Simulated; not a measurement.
**Band gap of AgSbO3 (Fd-3m) from density functionals to GW**

Wanted: a ladder of band gaps for AgSbO3 (Fd-3m), from density functionals to G0W0.

Program: an electronic-structure code. Level of theory: density functionals, hybrids and G0W0, plane waves, PAW. Results are calculated unless marked as measured.

In doubt: one-shot GW on d or f shells is unsure (step 6), so the values of those runs are not to be relied on.

## 1. The starting structure

It takes space group Fd-3m (No. 227, cubic). Conventional cell: a = 10.244 Å, b = 10.244 Å, c = 10.244 Å, α = 90.00°, β = 90.00°, γ = 90.00°. Ag has 6 O at 2.56 Å nearest. Nearest to Sb lie 6 O at 1.96 Å. Nearest to O lie 2 Sb at 1.96 Å and 2 Ag at 2.56 Å. Farther neighbours and most contacts between anions are not listed.

The cell and positions come from the Crystallography Open Database and are kept as given unless a step says otherwise. Spin-orbit coupling is left out unless a step names it. The default PAW set here is soft_2. Its files were made with PBE.

## 2. LDA on the 4×4×4 mesh

Levels along a band path and on the mesh show where this functional puts the band edges.

This step: DFT, LDA, plane waves, PAW.

input.yaml reads:

```yaml
crystal:
  lattice:
    - [0.0, 5.12212, 5.12212]
    - [5.12212, 0.0, 5.12212]
    - [5.12212, 5.12212, 0.0]
  atoms:
    - { symbol: Ag, position: [0.125, 0.125, 0.125] }
    - { symbol: Ag, position: [0.625, 0.125, 0.125] }
    - { symbol: Ag, position: [0.125, 0.125, 0.625] }
    - { symbol: Ag, position: [0.125, 0.625, 0.125] }
    - { symbol: Sb, position: [0.625, 0.625, 0.625] }
    - { symbol: Sb, position: [0.125, 0.625, 0.625] }
    - { symbol: Sb, position: [0.625, 0.625, 0.125] }
    - { symbol: Sb, position: [0.625, 0.125, 0.625] }
    - { symbol: O, position: [0.551006, 0.948994, 0.948994] }
    - { symbol: O, position: [0.698994, 0.301006, 0.698994] }
    - { symbol: O, position: [0.948994, 0.551006, 0.551006] }
    - { symbol: O, position: [0.301006, 0.698994, 0.301006] }
    - { symbol: O, position: [0.948994, 0.551006, 0.948994] }
    - { symbol: O, position: [0.698994, 0.698994, 0.301006] }
    - { symbol: O, position: [0.551006, 0.948994, 0.551006] }
    - { symbol: O, position: [0.301006, 0.301006, 0.698994] }
    - { symbol: O, position: [0.698994, 0.301006, 0.301006] }
    - { symbol: O, position: [0.948994, 0.948994, 0.551006] }
    - { symbol: O, position: [0.301006, 0.698994, 0.698994] }
    - { symbol: O, position: [0.551006, 0.551006, 0.948994] }
kpoints:
  mp_grid: { grid: [4, 4, 4] }
  band_path:
    path:
      - [[0.0, 0.0, 0.0], [0.5, 0.0, 0.5], [0.625, 0.25, 0.625]]
      - [[0.375, 0.375, 0.75], [0.0, 0.0, 0.0], [0.5, 0.5, 0.5], [0.5, 0.25, 0.75], [0.5, 0.0, 0.5]]
    npoints: 10
hamiltonian:
  xc: lda
scf:
  occupations: { method: fermi_dirac, width: 0.02 }
  n_extra_bands: 10
output:
  eigenvalues: true
```

On the command line:

```sh
$ dft run input.yaml --threads 24 --pin off --max-ram 82944MiB --backend cuda --events-out ev --progress --plain --runs-dir out --devices 1 --max-vram 78GiB
```

Numbers of over 12 decimals in the logs are rounded to 6 here.

What it wrote:

```text
scf.n_extra_bands = 10 over 104 filled bands (N_el = 208.0): the run solves 114 bands
GPUs: using 1 of 1 available (devices: 1).
Engine: dft, aarch64-unknown-linux-gnu
Pseudopotentials: kind: paw
Pseudopotential: Ag, paw, valence charge 19, recommended cutoff 420 eV (normal), Ag.paw
Pseudopotential: Sb, paw, valence charge 15, recommended cutoff 420 eV (normal), Sb.paw
Pseudopotential: O, paw, valence charge 6, recommended cutoff 420 eV (normal), O.paw
Functional definition: SPW92
  exchange = slater_x
  correlation = pw_c
device memory: the entry about to start is reckoned to put 15.1 GiB on a device that reports 163.9 GiB free (of which the cap on the GPU budget leaves the run 78.0 GiB)
GPU FFT provider: cuFFT
GPU libraries: cuBLAS 13.8.1, cuFFT 12.4.0, cuSOLVER 12.3.2
GPU matrix products: emulated (plane waves: as basis.precision tells), large ones in fixed point in workspaces of 1.00 GiB
Crystal: 20 atoms, lattice volume = 268.769 Å³
Basis set: ecut = 420 eV, 5209 PW (Γ)
Bands: 114, of which v1, the nominal top of the filled ones, is band 104 counted from 1 (103 counted from 0)
Symmetry: 48 space group operations
Space group: Fd-3m (ITA 227), of the structure as read, at distance tolerance 6.5e-5 Å
k-points: 8 of 64
Non-local potential: Ag, projectors of the file, l = 0: 3, l = 1: 2, l = 2: 2, l = 3: 1
Non-local potential: Sb, projectors of the file, l = 0: 2, l = 1: 2, l = 2: 2, l = 3: 2
Non-local potential: O, projectors of the file, l = 0: 2, l = 1: 2, l = 2: 1
PAW form: soft (Blöchl's): semilocal exchange-correlation on the pseudo side does not see the compensation charge
PAW frozen core: Ag, regenerated for the run's functional, and the local potential with it (the file was generated under x = pbe(κ = 0.804, μ = 0.219515), c = pbe(β = 0.066725))
PAW frozen core: Sb, regenerated for the run's functional, and the local potential with it (the file was generated under x = pbe(κ = 0.804, μ = 0.219515), c = pbe(β = 0.066725))
PAW frozen core: O, regenerated for the run's functional, and the local potential with it (the file was generated under x = pbe(κ = 0.804, μ = 0.219515), c = pbe(β = 0.066725))
PAW one-centre angular grid: Ag, 590 points (default); XC on 64 Gauss nodes
PAW one-centre angular grid: Sb, 590 points (default); XC on 64 Gauss nodes
PAW one-centre angular grid: O, 110 points (default); XC on 64 Gauss nodes
Initial density: superposition of atomic densities (neutral atoms: chi_scale 0, normalization atom), corrected by the library's trained network
Initial wavefunctions: pseudopotential atomic-orbital guess
GPU buffer pool allocated for 125000 grid points (all kernels)
GPU transforms: local potential and band sums: pruned to the plane-wave sphere, on 50×50×50
Functional: x = slater, c = lda
SCF iter   1: F=—  HF=-61827.840292 eV  |F-HF|=—  |Δ(HF+E_count)|=         —  Δρ=1.72e-2  dr2=6.69e-1  ethr=1.77e-3  ⟨swp⟩=5.5  Hψ=3579  notcnv=0  defer=1
preconditioner: auto → Resta (q_TF=auto, 2.614 Å⁻¹)  ε∞=4.8  [insulator: Δε(μ)=0.229 eV  Ē_g=15.359 eV  σ=0.020 eV  W_gap=0.99  n_scr=64 (ndim 8)  ℏωp=30.0 eV  f_vac=0.075  D(μ)=0.04/eV (n_scr^D=0)  ε∞_Penn≈4.8]
SCF iter   2: F=—  HF=-61827.646930 eV  |F-HF|=—  |Δ(HF+E_count)|=   1.93e-1  Δρ=4.25e-3  dr2=2.32e-2  ethr=3.22e-4  ⟨swp⟩=2.0  Hψ=1575  notcnv=0  defer=17
SCF iter   3: F=—  HF=-61827.640122 eV  |F-HF|=—  |Δ(HF+E_count)|=   6.81e-3  Δρ=1.96e-3  dr2=5.67e-3  ethr=1.12e-5  ⟨swp⟩=2.4  Hψ=1566  notcnv=0  defer=17
SCF iter   4: F=—  HF=-61827.639107 eV  |F-HF|=—  |Δ(HF+E_count)|=   1.02e-3  Δρ=3.05e-4  dr2=2.02e-4  ethr=2.72e-6  ⟨swp⟩=3.0  Hψ=1918  notcnv=0  defer=17
SCF iter   5: F=—  HF=-61827.636831 eV  |F-HF|=—  |Δ(HF+E_count)|=   2.28e-3  Δρ=1.28e-4  dr2=3.52e-5  ethr=9.73e-8  ⟨swp⟩=2.0  Hψ=1215  notcnv=0  defer=17
SCF iter   6: F=—  HF=-61827.638767 eV  |F-HF|=—  |Δ(HF+E_count)|=   1.94e-3  Δρ=3.24e-5  dr2=3.58e-6  ethr=1.69e-8  ⟨swp⟩=2.0  Hψ=1695  notcnv=0  defer=17
SCF iter   7: F=—  HF=-61827.638767 eV  |F-HF|=—  |Δ(HF+E_count)|=   7.30e-7  Δρ=6.73e-6  dr2=1.54e-7  ethr=1.72e-9  ⟨swp⟩=2.0  Hψ=1116  notcnv=0  defer=17
SCF iter   8: F=-61827.638767 eV  HF=-61827.638767 eV  |F-HF|=1.01e-9  |Δ(HF+E_count)|=   5.47e-8  Δρ=1.12e-6  dr2=3.25e-9  ethr=4.81e-11  ⟨swp⟩=8.0  Hψ=2568  notcnv=0
SCF 1 converged in 8 iterations: F = -61827.638767 eV  dr2 = 3.25e-9
[...]
device memory: the entry about to start is reckoned to put 16.4 GiB on a device that reports 163.8 GiB free (of which the cap on the GPU budget leaves the run 78.0 GiB)
NSCF: frozen V_eff on 62 k-points, pencils in batches of 32, up to order 504
SCF converged after 8 iterations
Free energy (F): -61827.638767 eV
Harris-Foulkes:  -61827.638767 eV  (|F-HF|=1.01e-9)
Internal energy: -61827.638762 eV  (E = F + TS)
E sigma→0 (E₀):  -61827.638765 eV
Entropy (-TS):   -0.000006 eV (-0.000 meV/atom)
Fermi energy:    9.564392 eV
--- Per-component energies (eV) ---
  E_band       = -1941.941185
  E_kinetic    = 5053.573560
  E_local      = -20915.870170  (includes V_loc(G=0)·N_el)
  E_nonlocal   = 2470.743949
  E_hartree    = 9024.052901
  E_xc         = -2142.377789
  E_vxc        = -2430.312179  (∫ρ·V_xc dr)
  E_paw        = -34610.405866  (= ΣΔE_a)
  E_vpaw       = -4168.210094  (= ΣTr[D̂ρ^β])
  E_aug_tail   = 0.031483  (compensation charges beyond the density's cutoff)
  E_ewald      = -20713.684410
  E_core_change = 6.297582  (= ΣΔE_core)
  E_smearing   = -0.000006  (= −TS)
  E_closure    = -0.000000  (closes the sum)
  Σ components = -61827.638767   (vs F -61827.638767, Δ=0.00e0)
--- Band table (eV; the first three rows and the last of 8) ---
  k-point 0: bands = [... 100 lower, 9.2468, 9.3534, 9.3534, 9.3534, 9.7192, 12.0893, 12.2214, 14.4458, ... 6 higher]
  k-point 1: bands = [... 100 lower, 9.2206, 9.2790, 9.2790, 9.3508, 10.5986, 12.2840, 12.4549, 13.9976, ... 6 higher]
  k-point 2: bands = [... 100 lower, 9.2045, 9.2460, 9.2460, 9.3487, 11.8377, 12.0356, 12.7293, 13.5567, ... 6 higher]
  k-point 7: bands = [... 100 lower, 9.0934, 9.0934, 9.0995, 9.0995, 12.3512, 12.3512, 12.9793, 12.9793, ... 6 higher]
```

Run time: 2.6 s. Hardware: 1 × NVIDIA GB200 (shared by 2 runs) with 24 threads of Arm Neoverse V2, shared host; peak memory 1.2 GiB.

The column dr2 measures how far the density is from self-consistency, as an energy; F and HF (Harris–Foulkes) agree once it is small.

Numbers from this step:

```yaml
filled_bands: 104
gap: 0.3658 eV
valence_top_at: Γ
conduction_bottom_at: Γ
least_direct_gap: 0.3658 eV
```

Over mesh and path the gap is 0.366 eV, direct, at k = Γ.

## 3. LDA+SOC on the 4×4×4 mesh

This run has two-component orbitals with spin-orbit coupling.

This step: DFT, LDA with spin-orbit coupling, plane waves, PAW.

Edit input.yaml of step 2 so:

```diff
@@ -30,5 +30,9 @@
     path:
-      - [[0.0, 0.0, 0.0], [0.5, 0.0, 0.5], [0.625, 0.25, 0.625]]
-      - [[0.375, 0.375, 0.75], [0.0, 0.0, 0.0], [0.5, 0.5, 0.5], [0.5, 0.25, 0.75], [0.5, 0.0, 0.5]]
-    npoints: 10
+      - [0.0, 0.0, 0.0]
+      - [0.5, 0.0, 0.5]
+      - [0.625, 0.25, 0.625]
+      - [0.375, 0.375, 0.75]
+      - [0.5, 0.5, 0.5]
+      - [0.5, 0.25, 0.75]
+    npoints: 1
 hamiltonian:
@@ -37,3 +41,6 @@
   occupations: { method: fermi_dirac, width: 0.02 }
-  n_extra_bands: 10
+  n_extra_bands: 20
+magnetization:
+  noncollinear: true
+  spin_orbit: true
 output:
```

What it wrote:

```text
[...]
GPUs: using 1 of 1 available (devices: 1).
[...]
non-collinear run that drives no moment, with spin-orbit: no starting moment large enough to seed its density (crystal.atoms[].spin), no starting occupations that ask for one, no magnetisation constraint and no magnetic field, so the semilocal B_xc is pinned to zero
[...]
Crystal: 20 atoms, lattice volume = 268.769 Å³
Basis set: ecut = 420 eV, 5209 PW (Γ)
Bands: 228, of which v1, the nominal top of the filled ones, is band 208 counted from 1 (207 counted from 0)
Symmetry: 48 space group operations + 48 with time reversal
[...]
k-points: 8 of 64
Projection manifold: j_resolved (fully-relativistic pseudo-atomic orbitals)
[...]
SCF iter   1: F=—  HF=-61853.914443 eV  |F-HF|=—  |Δ(HF+E_count)|=         —  Δρ=8.00e-2  dr2=2.52e1  dr2_m=0.00e0 (ungated)  ethr=3.10e-3  |M|=0.00e0 ∫|m|=0.00e0 μB  |m|>n=0.0e0 m-floor=0.0e0 τ_xc=0.0e0  β_m=0.30  ⟨swp⟩=6.4  Hψ=4376  notcnv=0  defer=26
[...]
spin=Noncollinear: Resta preconditioning applied to the charge; magnetization (m_x, m_y, m_z) channels mix plain (no charge-response kernel on spin).
SCF iter   2: F=—  HF=-61849.076660 eV  |F-HF|=—  |Δ(HF+E_count)|=    4.84e0  Δρ=4.85e-2  dr2=1.05e1  dr2_m=0.00e0 (ungated)  ethr=3.10e-3  |M|=0.00e0 ∫|m|=0.00e0 μB  |m|>n=0.0e0 m-floor=0.0e0 τ_xc=0.0e0  β_m=0.52  ⟨swp⟩=2.0  Hψ=1498  notcnv=0  defer=126
[...]
SCF iter   4: F=—  HF=-61845.816475 eV  |F-HF|=—  |Δ(HF+E_count)|=   2.13e-1  Δρ=2.62e-3  dr2=2.52e-2  dr2_m=0.00e0 (ungated)  ethr=3.53e-4  |M|=0.00e0 ∫|m|=0.00e0 μB  |m|>n=0.0e0 m-floor=0.0e0 τ_xc=0.0e0  β_m=0.83  ⟨swp⟩=2.8  Hψ=1535  notcnv=0  defer=112
[...]
SCF 1 converged in 10 iterations: F = -61845.811113 eV  dr2 = 6.69e-9
[...]
SCF converged after 10 iterations
[...]
```

Elapsed: 2.3 s, on 1 × NVIDIA GB200 (shared by 2 runs) with 24 threads; peak memory 1.7 GiB.

This step gave:

```
gap                  : 0.2444 eV
valence top at       : Γ
conduction bottom at : Γ
least direct gap     : 0.2444 eV
```

Over mesh and listed points the gap is 0.244 eV, direct, at k = Γ. LDA+SOC against LDA: 0.244 − 0.366 = −0.122 eV, with the same mesh, set of files (read in its fully relativistic form for the spin-orbit run) and cutoff, and both edges at the same k points. The spin-orbit run sees mesh and listed points alone, so its gap is an upper bound: the coupling can move an edge off these points, and the change over the zone, its sign included where it is small, is not known.

## 4. HSE06 on the 4×4×4 mesh

HSE06 mixes in a quarter of exact exchange at short range.

This step: DFT, HSE06, plane waves, PAW.

Edit input.yaml of step 3 so:

```diff
@@ -38,9 +38,6 @@
 hamiltonian:
-  xc: lda
+  xc: hse06
 scf:
-  occupations: { method: fermi_dirac, width: 0.02 }
-  n_extra_bands: 20
-magnetization:
-  noncollinear: true
-  spin_orbit: true
+  occupations: { method: fixed }
+  n_extra_bands: 10
 output:
```

What it wrote:

```text
[...]
GPUs: using 1 of 1 available (devices: 1).
[...]
davidson cushion auto → on  (no smearing: the cushion is to keep the highest requested band from converging to the state above it; pin scf.eigensolver.cushion to override)
[...]
Crystal: 20 atoms, lattice volume = 268.769 Å³
Basis set: ecut = 420 eV, 5209 PW (Γ)
Bands: 114, of which v1, the nominal top of the filled ones, is band 104 counted from 1 (103 counted from 0)
Symmetry: 48 space group operations
[...]
k-points: 8 of 64
[...]
hybrid outer 1: dexx = +1.089e-1 eV, tail = 4.74e-4 eV
[...]
SCF 3 converged in 4 iterations: F = -63126.762662 eV  dr2 = 4.73e-8
[...]
hybrid outer 2: dexx = +7.218e-6 eV, tail = 2.68e-7 eV, Δε = 2.09e-3 eV (about 6.69e-5 eV left of the loop's levels)
[...]
E_ewald      = -20713.684410
  E_core_change = -2.534060  (= ΣΔE_core)
  E_smearing   = -0.000000  (= −TS)
  E_closure    = -0.000000  (closes the sum)
  Σ components = -63126.762662   (vs F -63126.762662, Δ=0.00e0)
--- Band table (eV; the first three rows and the last of 8) ---
[...]
```

Run time: 22 s. Hardware: 1 × NVIDIA GB200 (shared by 2 runs) with 24 threads; peak memory 2.8 GiB; 5.8 min of CPU time.

This step gave:

* gap: 2.211 eV
* valence top at: L
* conduction bottom at: Γ
* least direct gap: 2.223 eV
* exact-exchange fraction: 0.25

Over mesh and listed points the gap is 2.211 eV, from k = (0.500, 0.500, 0.500) to k = Γ. The least direct gap found is 2.223 eV, at k = Γ. HSE06 against LDA: 2.211 − 0.366 = +1.845 eV. Mesh, set of files and cutoff are the same, but the valence top lies at another k point, so this need not be the shift of one pair of states.

## 5. PBE0 on the 4×4×4 mesh

PBE0 mixes in a quarter of exact exchange at all distances.

This step: DFT, PBE0, plane waves, PAW.

Edit input.yaml of step 4 so:

```diff
@@ -38,3 +38,3 @@
 hamiltonian:
-  xc: hse06
+  xc: pbe0
 scf:
```

What it wrote:

```text
[...]
GPUs: using 1 of 1 available (devices: 1).
[...]
Crystal: 20 atoms, lattice volume = 268.769 Å³
Basis set: ecut = 420 eV, 5209 PW (Γ)
Bands: 114, of which v1, the nominal top of the filled ones, is band 104 counted from 1 (103 counted from 0)
Symmetry: 48 space group operations
[...]
k-points: 8 of 64
[...]
Frozen-core exchange: fock
[...]
hybrid outer 1: dexx = +1.487e-1 eV, tail = 6.65e-4 eV
[...]
SCF 3 converged in 5 iterations: F = -63122.272072 eV  dr2 = 1.91e-9
[...]
E_ewald      = -20713.684410
  E_core_change = -2.486226  (= ΣΔE_core)
  E_smearing   = -0.000000  (= −TS)
  E_closure    = -0.000000  (closes the sum)
  Σ components = -63122.272072   (vs F -63122.272072, Δ=0.00e0)
--- Band table (eV; the first three rows and the last of 8) ---
[...]
```

The job ended after 22 s (1 × NVIDIA GB200 (shared by 2 runs) with 24 threads; peak memory 2.9 GiB).

Numbers from this step:

- gap: 2.932 eV
- valence top at: L
- conduction bottom at: Γ
- least direct gap: 2.945 eV
- exact-exchange fraction: 0.25

Over mesh and listed points the gap is 2.932 eV, from k = (0.500, 0.500, 0.500) to k = Γ. The least direct gap found is 2.945 eV, at k = Γ. PBE0 against HSE06: 2.932 − 2.211 = +0.721 eV, with the same mesh, files and cutoff, and both edges at the same k points.

## 6. G0W0@LDA, 2×2×2 mesh, 904 empty bands, screening to 130 eV

G0W0 replaces the xc potential by a self-energy built once from the orbitals of the start. Levels are corrected in the window of bands that the input names, at points of the mesh.

This step: G0W0 on LDA, plane waves, PAW.

Edit input.yaml of step 5 so:

```diff
@@ -27,18 +27,12 @@
 kpoints:
-  mp_grid: { grid: [4, 4, 4] }
-  band_path:
-    path:
-      - [0.0, 0.0, 0.0]
-      - [0.5, 0.0, 0.5]
-      - [0.625, 0.25, 0.625]
-      - [0.375, 0.375, 0.75]
-      - [0.5, 0.5, 0.5]
-      - [0.5, 0.25, 0.75]
-    npoints: 1
+  mp_grid: { grid: [2, 2, 2] }
 hamiltonian:
-  xc: pbe0
+  xc: lda
 scf:
   occupations: { method: fixed }
-  n_extra_bands: 10
-output:
-  eigenvalues: true
+gw:
+  n_empty_bands: 904
+  ecut_chi: 130.0
+  qp_bands: [v4, c4]
+  qp_kpoints: band_edges
+  screening: { model: contour_deformation }
```

What it wrote:

```text
GPUs: using 1 of 1 available (devices: 1).
[...]
Crystal: 20 atoms, lattice volume = 268.769 Å³
Basis set: ecut = 420 eV, 5209 PW (Γ)
Bands: 125, of which v1, the nominal top of the filled ones, is band 104 counted from 1 (103 counted from 0)
Symmetry: 48 space group operations
[...]
k-points: 3 of 8
[...]
0   107     12.2230   -13.3232    -4.0187   -18.4614  0.7875    13.3670    13.3425  root
     0   108     14.4469   -11.0926    -4.9184   -17.1663  0.7749    15.6424    15.6023  root
[...]
2   105     12.1894   -12.9705    -3.5723   -17.4508  0.7810    13.1131    13.0974  root
     2   106     12.1894   -12.9705    -3.5723   -17.4508  0.7810    13.1131    13.0974  root
     2   107     13.0422   -14.5674    -4.2252   -20.0717  0.7784    14.3568    14.3212  root
     2   108     13.0422   -14.5674    -4.2252   -20.0717  0.7784    14.3568    14.3212  root
[key lines of the parts left out:]
SCF converged after 8 iterations
```

Wall time 5.3 s (1 × NVIDIA GB200 (shared by 2 runs) with 24 threads); peak memory 1.9 GiB; 12 s of CPU time.

This step gave:

| Quantity | Value |
| --- | --- |
| bands summed | 1008 |
| RPA ε∞ on this mesh (eigenvalues) | 5.124, 5.124, 5.124 |
| plane waves in the screening matrix | 893 |
| G0W0 gap over the corrected points | 1.958 eV |
| k of the valence top | 0, 0, -0.5 |
| k of the conduction bottom | 0, 0, 0 |
| starting gap on the mesh | 0.3636 eV |
| Z at the valence top | 0.7342 |
| Z at the conduction bottom | 0.7952 |
| least direct G0W0 gap over the corrected points | 1.977 eV |

Over all 3 irreducible mesh points the G0W0 gap is 1.958 eV, from k = (0.000, 0.000, -0.500) to k = Γ. The LDA gap of this run on the mesh is 0.364 eV. Other states bound it: the two that bound the G0W0 gap lie 0.368 eV apart in LDA, so state for state the correction is 1.958 − 0.368 = +1.590 eV, while gap against gap it is 1.958 − 0.364 = +1.594 eV.

[end of part 1 of 2]

[Paths, hosts, dates, memory and timing lines, banners, echoed tables and standing remarks are left out of the program output.]

[Logs are printed without paths, hosts, clocks, repeated set-up lines and the standing remarks that a program may print on its own settings, such as how far it seeks lower states.]

[Runs of the session that timed out or met a known fault of the program may be left out.]

[Cells called generated may have been cut or substituted from an entry of the Crystallography Open Database or the Materials Project.]

[Hosts, paths, dates, database ids (printed as entryN), source tags and the programs' standing remarks are cut or masked in the printed files.]

[Where an RPA ε∞ is given, it is that of the G0W0 mesh and is not shown converged in it. Names of k-points follow the symmetry that the program found, which can be lower than the space group named. Band edges on a path are those of the sampled points; other points can move an edge, and change direct to indirect where valleys lie close.]

[Hybrid gaps are those of their k-mesh and are not shown converged in it.]
